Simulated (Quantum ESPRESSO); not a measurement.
# BaFeO3 with and without spin polarisation, part 2 of 2

Does BaFeO3 keep a moment from a parallel start?

Quantum ESPRESSO 7.5; PBE with U = 2.7 eV on Fe d (ortho-atomic projectors); plane waves with GBRV 1.5 PBE potentials, no spin-orbit coupling.

So far, absolute magnetization (μB): step 2 (start 1: ferro +) 4.35.

The database entry behind the starting cell differs from later determinations by our own check (an axis about 1.3 % long against later determinations), so it need not match the best structure at ambient conditions.

**3. Start 2: no spin polarisation**

pw.in

```
&CONTROL
  calculation = 'scf'
  prefix = 'pwscf'
  outdir = './tmp'
  pseudo_dir = './pseudo'
  disk_io = 'nowf'
/
&SYSTEM
  ibrav = 0
  celldm(1) = 8
  nat = 5
  ntyp = 3
  ecutwfc = 40
  ecutrho = 280
  nbnd = 31
  occupations = 'smearing'
  smearing = 'fd'
  degauss = 0.00999582
/
&ELECTRONS
  conv_thr = 1d-08
  electron_maxstep = 150
  mixing_beta = 0.3
/
ATOMIC_SPECIES
Ba    137.3270 ba_pbe_v1.uspp.F.UPF
Fe     55.8450 fe_pbe_v1.5.uspp.F.UPF
O      15.9990 o_pbe_v1.2.uspp.F.UPF
CELL_PARAMETERS alat
   0.9495873776244    0.0000000000000    0.0000000000000
   0.0000000000000    0.9495873776244    0.0000000000000
   0.0000000000000    0.0000000000000    0.9495873776244
ATOMIC_POSITIONS crystal
Ba      0.0000000000    0.0000000000    0.0000000000
Fe      0.5000000000    0.5000000000    0.5000000000
O       0.5000000000    0.5000000000    0.0000000000
O       0.0000000000    0.5000000000    0.5000000000
O       0.5000000000    0.0000000000    0.5000000000
K_POINTS automatic
6 6 6 0 0 0
HUBBARD {ortho-atomic}
U Fe-3d 2.7000
```

On the command line:

```console
$ OMP_NUM_THREADS=1 mpirun -n 2 pw.x -nk 2 -in pw.in > pw.out
```

Log:

```text
[banner, memory and clock lines left out]
Program PWSCF v.7.5 starts

     Message from routine setup:
     using ibrav=0 with symmetry is DISCOURAGED, use correct ibrav instead

     bravais-lattice index     =            0
     lattice parameter (alat)  =       8.0000  a.u.
     unit-cell volume          =     438.4043 (a.u.)^3
     number of atoms/cell      =            5
     number of atomic types    =            3
     number of electrons       =        44.00
     number of Kohn-Sham states=           31
     kinetic-energy cutoff     =      40.0000  Ry
     charge density cutoff     =     280.0000  Ry
     scf convergence threshold =      1.0E-08
     mixing beta               =       0.3000
     number of iterations used =            8  plain     mixing
     Exchange-correlation= SLA  PW   PBE  PBE
                           (   1   4   3   4   0   0   0)
     Hubbard projectors: ortho-atomic
     Hubbard parameters of DFT+U (Dudarev formulation) in eV:
     U(Fe-3d) =  2.7000

     Internal variables: lda_plus_u =T, lda_plus_u_kind = 0

     Internal variables: orbital_resolved =F, hub_pot_fix =F, apply_U = F

     celldm(1)=   8.000000  celldm(2)=   0.000000  celldm(3)=   0.000000
     celldm(4)=   0.000000  celldm(5)=   0.000000  celldm(6)=   0.000000

     crystal axes: (cart. coord. in units of alat)
               a(1) = (   0.949587   0.000000   0.000000 )
               a(2) = (   0.000000   0.949587   0.000000 )
               a(3) = (   0.000000   0.000000   0.949587 )

     reciprocal axes: (cart. coord. in units 2 pi/alat)
               b(1) = (  1.053089  0.000000  0.000000 )
               b(2) = (  0.000000  1.053089  0.000000 )
               b(3) = (  0.000000  0.000000  1.053089 )

     PseudoPot. # 1 for Ba read from file:
     ba_pbe_v1.uspp.F.UPF
     Pseudo is Ultrasoft + core correction, Zval = 10.0

     PseudoPot. # 2 for Fe read from file:
     fe_pbe_v1.5.uspp.F.UPF
     Pseudo is Ultrasoft + core correction, Zval = 16.0

     PseudoPot. # 3 for O  read from file:
     o_pbe_v1.2.uspp.F.UPF
     Pseudo is Ultrasoft + core correction, Zval =  6.0

     atomic species   valence    mass     pseudopotential
     Ba               10.00   137.32700     Ba( 1.00)
     Fe               16.00    55.84500     Fe( 1.00)
     O                 6.00    15.99900     O ( 1.00)

     48 Sym. Ops., with inversion, found

   Cartesian axes

     site n.     atom                  positions (alat units)
         1        Ba     tau(   1) = (   0.0000000   0.0000000   0.0000000  )
         2        Fe     tau(   2) = (   0.4747937   0.4747937   0.4747937  )
         3        O      tau(   3) = (   0.4747937   0.4747937   0.0000000  )
         4        O      tau(   4) = (   0.0000000   0.4747937   0.4747937  )
         5        O      tau(   5) = (   0.4747937   0.0000000   0.4747937  )

     number of k points=    20  Fermi-Dirac smearing, width (Ry)=  0.0100
                       cart. coord. in units 2pi/alat
        k(    1) = (   0.0000000   0.0000000   0.0000000), wk =   0.0092593
        k(    2) = (   0.0000000   0.0000000   0.1755148), wk =   0.0555556
        k(    3) = (   0.0000000   0.0000000   0.3510297), wk =   0.0555556
        k(    4) = (   0.0000000   0.0000000  -0.5265445), wk =   0.0277778
        k(    5) = (   0.0000000   0.1755148   0.1755148), wk =   0.1111111
        [... 15 further k-points ...]

     Dense  grid:    34697 G-vectors     FFT dimensions: (  45,  45,  45)

     Smooth grid:    14939 G-vectors     FFT dimensions: (  32,  32,  32)

     Check: negative core charge=   -0.000019

     Initial potential from superposition of free atoms

     starting charge      42.9850, renormalised to      44.0000

     negative rho (up, down):  9.652E-02 0.000E+00

     STARTING HUBBARD OCCUPATIONS:

     =================== HUBBARD OCCUPATIONS ===================
     ------------------------ ATOM    2 ------------------------
     Tr[ns(  2)] =   5.00000
     [... lines left out ...]
     Number of occupied Hubbard levels =    5.0000

     Atomic wfc used for Hubbard projectors are orthogonalized

     Starting wfcs are   38 randomized atomic wfcs

     Self-consistent Calculation

     iteration #  1     ecut=    40.00 Ry     beta= 0.30
     Davidson diagonalization with overlap
     ethr =  1.00E-02,  avg # of iterations =  2.6

     =================== HUBBARD OCCUPATIONS ===================
     ------------------------ ATOM    2 ------------------------
     Tr[ns(  2)] =   5.21128
     [... lines left out ...]
     Number of occupied Hubbard levels =    5.2113

     negative rho (up, down):  9.335E-02 0.000E+00

     total energy              =    -417.16272771 Ry
     estimated scf accuracy    <       1.04449416 Ry

     iteration #  2     ecut=    40.00 Ry     beta= 0.30
     Davidson diagonalization with overlap
     ethr =  2.37E-03,  avg # of iterations =  2.0

     negative rho (up, down):  9.275E-02 0.000E+00

     total energy              =    -416.96275587 Ry
     estimated scf accuracy    <       7.96641329 Ry

     [... further iterations left out ...]

     iteration # 12     ecut=    40.00 Ry     beta= 0.30
     Davidson diagonalization with overlap
     ethr =  1.84E-10,  avg # of iterations =  2.0

     negative rho (up, down):  8.648E-02 0.000E+00

     total energy              =    -417.51572581 Ry
     estimated scf accuracy    <       0.00000018 Ry

     iteration # 13     ecut=    40.00 Ry     beta= 0.30
     Davidson diagonalization with overlap
     ethr =  1.84E-10,  avg # of iterations =  1.1

     negative rho (up, down):  8.648E-02 0.000E+00

     End of self-consistent calculation

     =================== HUBBARD OCCUPATIONS ===================
     ------------------------ ATOM    2 ------------------------
     Tr[ns(  2)] =   6.13026
     [... lines left out ...]
     Number of occupied Hubbard levels =    6.1303
     [... lines left out ...]
     the Fermi energy is     9.8282 ev

!    total energy              =    -417.51572602 Ry
     estimated scf accuracy    <          2.3E-09 Ry
     smearing contrib. (-TS)   =      -0.02877253 Ry
     internal energy E=F+TS    =    -417.48695349 Ry

     The total energy is F=E-TS. E is the sum of the following terms:
     one-electron contribution =    -210.99885440 Ry
     hartree contribution      =     130.42310228 Ry
     xc contribution           =     -78.56105435 Ry
     ewald contribution        =    -258.52214828 Ry
     Hubbard energy            =       0.17200125 Ry

     convergence has been achieved in  13 iterations
```

Wall time 27 s (2 MPI ranks of Arm Neoverse N1, shared host); peak memory 0.4 GiB.

Read from the output:

```
smearing term TS : 0.3915 eV
final state      : non-magnetic (no spin polarisation)
```

**4. The states side by side**

An order is kept where moments of 0.15 μB or more survive with the typed signs; meshes match where a doubled cell samples the same k points as the first cell.

Orders:

```csv
start,final state,typed order kept,energy over the lowest (meV a seeded atom),largest site moment (μB),net moment (μB a cell of the first run),mesh matched,CPU time (s)
ferro +,ferromagnetic,yes,0,3.52,4.189,yes,98.88
no spin polarisation,non-magnetic,-,2136,0,0,yes,52.94
```

**5. The lowest state again, with its states saved**

Edit pw.in of step 3 so:

```diff
@@ -5,3 +5,3 @@
   pseudo_dir = './pseudo'
-  disk_io = 'nowf'
+  disk_io = 'low'
 /
@@ -14,3 +14,3 @@
   ecutrho = 280
-  nbnd = 31
+  nbnd = 37
   occupations = 'smearing'
@@ -18,2 +18,6 @@
   degauss = 0.00999582
+  nspin = 2
+  starting_magnetization(1) = 0
+  starting_magnetization(2) = 0.25
+  starting_magnetization(3) = 0
 /
```

Log:

```text
     [... lines left out ...]
Program PWSCF v.7.5 starts
     [... lines left out ...]
     number of atoms/cell      =            5
     [... lines left out ...]
     number of electrons       =        44.00
     number of Kohn-Sham states=           37
     kinetic-energy cutoff     =      40.0000  Ry
     charge density cutoff     =     280.0000  Ry
     scf convergence threshold =      1.0E-08
     [... lines left out ...]
     48 Sym. Ops., with inversion, found
     [... lines left out ...]
     number of k points=    20  Fermi-Dirac smearing, width (Ry)=  0.0100
     [... lines left out ...]
     iteration # 14     ecut=    40.00 Ry     beta= 0.30
     [... lines left out ...]
     Magnetic moment per site  (integrated on atomic sphere of radius R)
     atom   1 (R=0.277)  charge=  6.8947  magn=  0.0075
     atom   2 (R=0.196)  charge= 13.0152  magn=  3.5196
     atom   3 (R=0.196)  charge=  5.4357  magn=  0.1124
     atom   4 (R=0.196)  charge=  5.4357  magn=  0.1124
     atom   5 (R=0.196)  charge=  5.4357  magn=  0.1124
     [... lines left out ...]
     Tr[ns(  2)] (up, down, total) =   4.77044  1.00882  5.77926
     [... lines left out ...]
     the Fermi energy is    10.0037 ev
!    total energy              =    -417.67275097 Ry
     estimated scf accuracy    <          7.4E-10 Ry
     smearing contrib. (-TS)   =      -0.00664142 Ry
     [... lines left out ...]
     total magnetization       =     4.19 Bohr mag/cell
     absolute magnetization    =     4.35 Bohr mag/cell
     convergence has been achieved in  14 iterations
```

The job ended after 57 s (2 MPI ranks; peak memory 0.44 GiB).

Read from the output:

```
smearing term TS       : 0.09036 eV
magnetization          : 4.19 μB
absolute magnetization : 4.348 μB
final state            : ferromagnetic
largest moment         : 3.520 μB
```

**6. Another way to count moments**

projwfc.x projects the saved states on orthogonalised atomic orbitals of the pseudopotential files.

Log:

```text
[banner, memory and clock lines left out]
Program PROJWFC v.7.5 starts

     [... lines left out ...]
     IMPORTANT: XC functional enforced from input :
     Exchange-correlation= PBE
                           (   1   4   3   4   0   0   0)
     Any further DFT definition will be discarded
     Please, verify this is what you really want

     G-vector sticks info

     Check: negative core charge=   -0.000019

     negative rho (up, down):  4.331E-02 4.328E-02

     Gaussian broadening (read from input): ngauss,degauss=   0    0.010000

     Calling projwave ....

  Problem Sizes
  natomwfc =           38
  nbnd     =           37
  nkstot   =           40
  npwx     =         1891
  nkb      =           82

     Atomic states used for projection
     (read from pseudopotential files):

     state #   1: atom   1 (Ba ), wfc  1 (l=0 m= 1)
     state #   2: atom   1 (Ba ), wfc  2 (l=1 m= 1)
     state #   3: atom   1 (Ba ), wfc  2 (l=1 m= 2)
     state #   4: atom   1 (Ba ), wfc  2 (l=1 m= 3)
     state #   5: atom   1 (Ba ), wfc  3 (l=2 m= 1)
     state #   6: atom   1 (Ba ), wfc  3 (l=2 m= 2)
     state #   7: atom   1 (Ba ), wfc  3 (l=2 m= 3)
     state #   8: atom   1 (Ba ), wfc  3 (l=2 m= 4)
     state #   9: atom   1 (Ba ), wfc  3 (l=2 m= 5)
     state #  10: atom   1 (Ba ), wfc  4 (l=0 m= 1)
     state #  11: atom   1 (Ba ), wfc  5 (l=1 m= 1)
     state #  12: atom   1 (Ba ), wfc  5 (l=1 m= 2)
     state #  13: atom   1 (Ba ), wfc  5 (l=1 m= 3)
     state #  14: atom   2 (Fe ), wfc  1 (l=0 m= 1)
     state #  15: atom   2 (Fe ), wfc  2 (l=1 m= 1)
     state #  16: atom   2 (Fe ), wfc  2 (l=1 m= 2)
     state #  17: atom   2 (Fe ), wfc  2 (l=1 m= 3)
     state #  18: atom   2 (Fe ), wfc  3 (l=2 m= 1)
     state #  19: atom   2 (Fe ), wfc  3 (l=2 m= 2)
     state #  20: atom   2 (Fe ), wfc  3 (l=2 m= 3)
     state #  21: atom   2 (Fe ), wfc  3 (l=2 m= 4)
     state #  22: atom   2 (Fe ), wfc  3 (l=2 m= 5)
     state #  23: atom   2 (Fe ), wfc  4 (l=0 m= 1)
     state #  24: atom   2 (Fe ), wfc  5 (l=1 m= 1)
     state #  25: atom   2 (Fe ), wfc  5 (l=1 m= 2)
     state #  26: atom   2 (Fe ), wfc  5 (l=1 m= 3)
     state #  27: atom   3 (O  ), wfc  1 (l=0 m= 1)
     state #  28: atom   3 (O  ), wfc  2 (l=1 m= 1)
     state #  29: atom   3 (O  ), wfc  2 (l=1 m= 2)
     state #  30: atom   3 (O  ), wfc  2 (l=1 m= 3)
     state #  31: atom   4 (O  ), wfc  1 (l=0 m= 1)
     state #  32: atom   4 (O  ), wfc  2 (l=1 m= 1)
     state #  33: atom   4 (O  ), wfc  2 (l=1 m= 2)
     state #  34: atom   4 (O  ), wfc  2 (l=1 m= 3)
     state #  35: atom   5 (O  ), wfc  1 (l=0 m= 1)
     state #  36: atom   5 (O  ), wfc  2 (l=1 m= 1)
     state #  37: atom   5 (O  ), wfc  2 (l=1 m= 2)
     state #  38: atom   5 (O  ), wfc  2 (l=1 m= 3)

 [... projections of the bands left out ...]

Lowdin Charges:

     Atom #   1: total charge =   9.6019, s =  2.0085, p =  6.4531, d =  1.1402,
                 spin up      =   4.8034, s =  1.0036,
                 spin up      =   4.8034, p =  3.2286, pz=  1.0762, px=  1.0762, py=  1.0762,
                 spin up      =   4.8034, d =  0.5712, dz2=  0.1091, dxz=  0.1177, dyz=  0.1177, dx2-y2=  0.1091, dxy=  0.1177,
                 spin down    =   4.7985, s =  1.0049,
                 spin down    =   4.7985, p =  3.2246, pz=  1.0749, px=  1.0749, py=  1.0749,
                 spin down    =   4.7985, d =  0.5690, dz2=  0.1033, dxz=  0.1208, dyz=  0.1208, dx2-y2=  0.1033, dxy=  0.1208,
                 polarization =   0.0049, s = -0.0013, p =  0.0040, d =  0.0023,
     Atom #   2: total charge =  15.1877, s =  2.3019, p =  7.1066, d =  5.7793,
                 spin up      =   9.5041, s =  1.1666,
                 spin up      =   9.5041, p =  3.5671, pz=  1.1890, px=  1.1890, py=  1.1890,
                 spin up      =   9.5041, d =  4.7704, dz2=  0.8908, dxz=  0.9963, dyz=  0.9963, dx2-y2=  0.8908, dxy=  0.9963,
                 spin down    =   5.6836, s =  1.1354,
                 spin down    =   5.6836, p =  3.5394, pz=  1.1798, px=  1.1798, py=  1.1798,
                 spin down    =   5.6836, d =  1.0088, dz2=  0.2558, dxz=  0.1657, dyz=  0.1657, dx2-y2=  0.2558, dxy=  0.1657,
                 polarization =   3.8205, s =  0.0312, p =  0.0277, d =  3.7616,
     Atom #   3: total charge =   6.3732, s =  1.6430, p =  4.7302, d =  0.0000,
                 spin up      =   3.2483, s =  0.8297,
                 spin up      =   3.2483, p =  2.4185, pz=  0.6523, px=  0.8831, py=  0.8831,
                 spin up      =   3.2483, d =  0.0000, dz2=  0.0000, dxz=  0.0000, dyz=  0.0000, dx2-y2=  0.0000, dxy=  0.0000,
                 spin down    =   3.1250, s =  0.8133,
                 spin down    =   3.1250, p =  2.3117, pz=  0.7177, px=  0.7970, py=  0.7970,
                 spin down    =   3.1250, d =  0.0000, dz2=  0.0000, dxz=  0.0000, dyz=  0.0000, dx2-y2=  0.0000, dxy=  0.0000,
                 polarization =   0.1233, s =  0.0165, p =  0.1068, d =  0.0000,
     Atom #   4: total charge =   6.3732, s =  1.6430, p =  4.7302, d =  0.0000,
                 spin up      =   3.2483, s =  0.8297,
                 spin up      =   3.2483, p =  2.4185, pz=  0.8831, px=  0.6523, py=  0.8831,
                 spin up      =   3.2483, d =  0.0000, dz2=  0.0000, dxz=  0.0000, dyz=  0.0000, dx2-y2=  0.0000, dxy=  0.0000,
                 spin down    =   3.1250, s =  0.8133,
                 spin down    =   3.1250, p =  2.3117, pz=  0.7970, px=  0.7177, py=  0.7970,
                 spin down    =   3.1250, d =  0.0000, dz2=  0.0000, dxz=  0.0000, dyz=  0.0000, dx2-y2=  0.0000, dxy=  0.0000,
                 polarization =   0.1233, s =  0.0165, p =  0.1068, d =  0.0000,
     Atom #   5: total charge =   6.3732, s =  1.6430, p =  4.7302, d =  0.0000,
                 spin up      =   3.2483, s =  0.8297,
                 spin up      =   3.2483, p =  2.4185, pz=  0.8831, px=  0.8831, py=  0.6523,
                 spin up      =   3.2483, d =  0.0000, dz2=  0.0000, dxz=  0.0000, dyz=  0.0000, dx2-y2=  0.0000, dxy=  0.0000,
                 spin down    =   3.1250, s =  0.8133,
                 spin down    =   3.1250, p =  2.3117, pz=  0.7970, px=  0.7970, py=  0.7177,
                 spin down    =   3.1250, d =  0.0000, dz2=  0.0000, dxz=  0.0000, dyz=  0.0000, dx2-y2=  0.0000, dxy=  0.0000,
                 polarization =   0.1233, s =  0.0165, p =  0.1068, d =  0.0000,
     Spilling Parameter:   0.0021
```

The job ended after 3.2 s (2 MPI ranks; peak memory 0.3 GiB).

```csv
atom,moment in the sphere (μB),Löwdin moment (μB),Löwdin charge (e)
Ba1,0.007,0.005,9.602
Fe2,3.520,3.821,15.188
O3,0.112,0.123,6.373
O4,0.112,0.123,6.373
O5,0.112,0.123,6.373
```

**7. Occupations of the corrected shells in the lowest state**

Occupations of the Hubbard shells:

```csv
block,type,shell,spin,electrons,occupation numbers
2,Fe,3d,up,4.77,0.891 0.891 0.996 0.996 0.996
2,Fe,3d,down,1.009,0.166 0.166 0.166 0.256 0.256
```

**8. Summary of results**

```yaml
state_found: ferromagnetic (from ferro +)
largest_site_moment: 3.52 μB
state_without_moments_under_the_same_u: 2136 meV a seeded atom higher
```

**Reading.** Under a U the spinless run pays the Hubbard penalty of a partly filled shell, so its energy overstates what forming the moments gains. The largest moment reads 3.52 μB in the sphere and 3.82 μB by Löwdin projection; a site moment hangs on how space is shared out. No opposed start was run, so this says nothing of the order that the crystal takes. Energies are free energies at an electronic temperature of 1580 K, which lowers moments and differences where the moments are itinerant. The smearing term is large for its width, so states at the Fermi level are partly filled: at this level the cell is a metal or has a gap of a few widths at most. In another run degenerate orbitals of a corrected shell are partly filled, so under the U its energy may be too high.

[Logs and program files are shortened in this print: banners, set-up blocks, solver, clock and traceback lines can be left out without a mark of their own.]

[Logs are printed without paths, hosts, clocks, repeated set-up lines and the standing remarks that a program may print on its own settings, such as how far it seeks lower states.]

[Hosts, paths, dates, database ids (printed as entryN), source tags and the programs' standing remarks are cut or masked in the printed files.]

[Where a cell is said to come from a database of computed structures, the database is the Materials Project.]
